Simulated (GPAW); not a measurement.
Two runs on CuCl (Nantokite).

The database entry behind the starting cell differs from later determinations by our own check (0.1 to 0.3 % short, probably kX units), so it need not match the best structure at ambient conditions.

```
Cu Cl
1.0
     0.00000    2.70285    2.70285
     2.70285    0.00000    2.70285
     2.70285    2.70285    0.00000
Cu Cl
1 1
Direct
  0.00000 0.00000 0.00000
  0.25000 0.25000 0.25000
```

The cell and positions come from the Crystallography Open Database and are kept as given unless a step says otherwise.

The first (GPAW, G0W0 on PBE, PAW, 6×6×6 mesh, 207 bands, screening to 175 eV, Godby-Needs plasmon pole) moved the gap on the mesh from 0.54 eV to 1.52 eV.

Q: What gap does the second give (GPAW, G0W0 on PBE, PAW, 6×6×6 mesh, 207 bands, screening to 175 eV, multipole)?

1.44 eV, that is −0.07 eV from the first. These two treatments agree here; that need not hold for other pole counts or grids.

These stock PAW sets were not made for GW.

In the G0W0 run levels were corrected at 1 k point alone, so a gap called «on the mesh» is the least over those, and an edge elsewhere would be missed.

Wall times in the study that this comes from, which may hold more runs than are used here (GPAW, PBE, CuCl, 2 atoms, k-mesh 6×6×6, cutoff 600 eV), all on 4 MPI ranks of Arm Neoverse V1, shared host:

| run | bands | screening cutoff | frequencies | wall time |
| --- | --- | --- | --- | --- |
| states at fixed density | 217 | – | – | 16 s |
| G0W0 | 207 | 175 eV | plasmon pole | 4.6 min |
| G0W0 | 207 | 175 eV | – | 6.6 min |

Each time is that of one step. Some steps read the files of earlier runs, which need not all be listed here.

[Paths, hosts, dates, memory and timing lines, banners, echoed tables and standing remarks are left out of the program output.]

[Logs are printed without paths, hosts, clocks, repeated set-up lines and the standing remarks that a program may print on its own settings, such as how far it seeks lower states.]

[Runs of the session that timed out or met a known fault of the program may be left out.]

[Hosts, paths, dates, database ids (printed as entryN), source tags and the programs' standing remarks are cut or masked in the printed files.]
